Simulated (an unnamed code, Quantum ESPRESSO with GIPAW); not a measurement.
# HfO2: reducing one 17O shielding tensor by hand

A GIPAW calculation (PBEsol, plane-wave PAW, Quantum ESPRESSO with GIPAW in a patched development version; no macroscopic shape term) gives this shielding tensor, in ppm and Cartesian axes, for one O site of HfO2 (atom 5; bound to Hf3; site symmetry 1):

```
   -130.74       47.89      -58.68
     72.19      -70.99       54.05
    -72.22       29.87     -166.98
```

The cell is the P2_1/c form of a database entry, atoms relaxed, static and at 0 K, with no spin-orbit coupling beside its heavy atoms.

**Task.** Find the isotropic shielding, the principal values, span and skew, and the reduced anisotropy and asymmetry.

1. The isotropic value is a third of the trace: (-130.74 − 70.99 − 166.98) / 3 = -122.9 ppm.

2. Line positions depend to first order on the symmetric part alone, (σ + σᵀ)/2. The antisymmetric part, at most 12.1 ppm here, drops out. Less the isotropic value, the symmetric part is

```
     -7.84       60.04      -65.45
     60.04       51.91       41.96
    -65.45       41.96      -44.08
```

3. For this traceless matrix D, let p = tr(D²)/6 = 4000 and q = det(D)/2 = -180769. With φ = arccos(q / p^(3/2)) / 3 = 45.21°, the eigenvalues are 2√p cos(φ + 120°·m): 89.1, 33.2 and -122.3. So σ11 = -245.2, σ22 = -89.7 and σ33 = -33.8 ppm.

4. Span Ω = σ33 − σ11 = 211.4 ppm. Skew κ = 3(σ_iso − σ22)/Ω = -0.47.

5. In the Haeberlen order, zz is the value farthest from σ_iso (-245.2), yy the nearest (-89.7). The reduced anisotropy is σ_zz − σ_iso = -122.3 ppm and η = (σ_yy − σ_xx)/(σ_zz − σ_iso) = 0.46.

6. From the shielding alone, a static powder pattern of a rigid site is 211.4 ppm wide, with its peak 55.9 ppm from the most shielded edge; the quadrupolar coupling of this nucleus reshapes it and can swamp it.

Measured cost of this study's runs, whether or not they are used above (PBEsol, HfO2, 12 atoms, k-mesh 4×4×4, cutoff 55 Ry), all on 4 MPI ranks of Arm Neoverse V1, shared host:

| program | run | wall time |
| --- | --- | --- |
| Quantum ESPRESSO | SCF | 2.4 min |
| Quantum ESPRESSO's gipaw.x | NMR shieldings | 22 min |

Each time is that of one step. Some steps read the files of earlier runs, which need not all be listed here.

[Banner, clock, file and message-heading lines were taken out of the pw.x and gipaw.x logs.]

[Logs are printed without paths, hosts, clocks, repeated set-up lines and the standing remarks that a program may print on its own settings, such as how far it seeks lower states.]

[Hosts, paths, dates, database ids (printed as entryN), source tags and the programs' standing remarks are cut or masked in the printed files.]

[This study's Quantum ESPRESSO runs used a patched development version (8.0dev).]
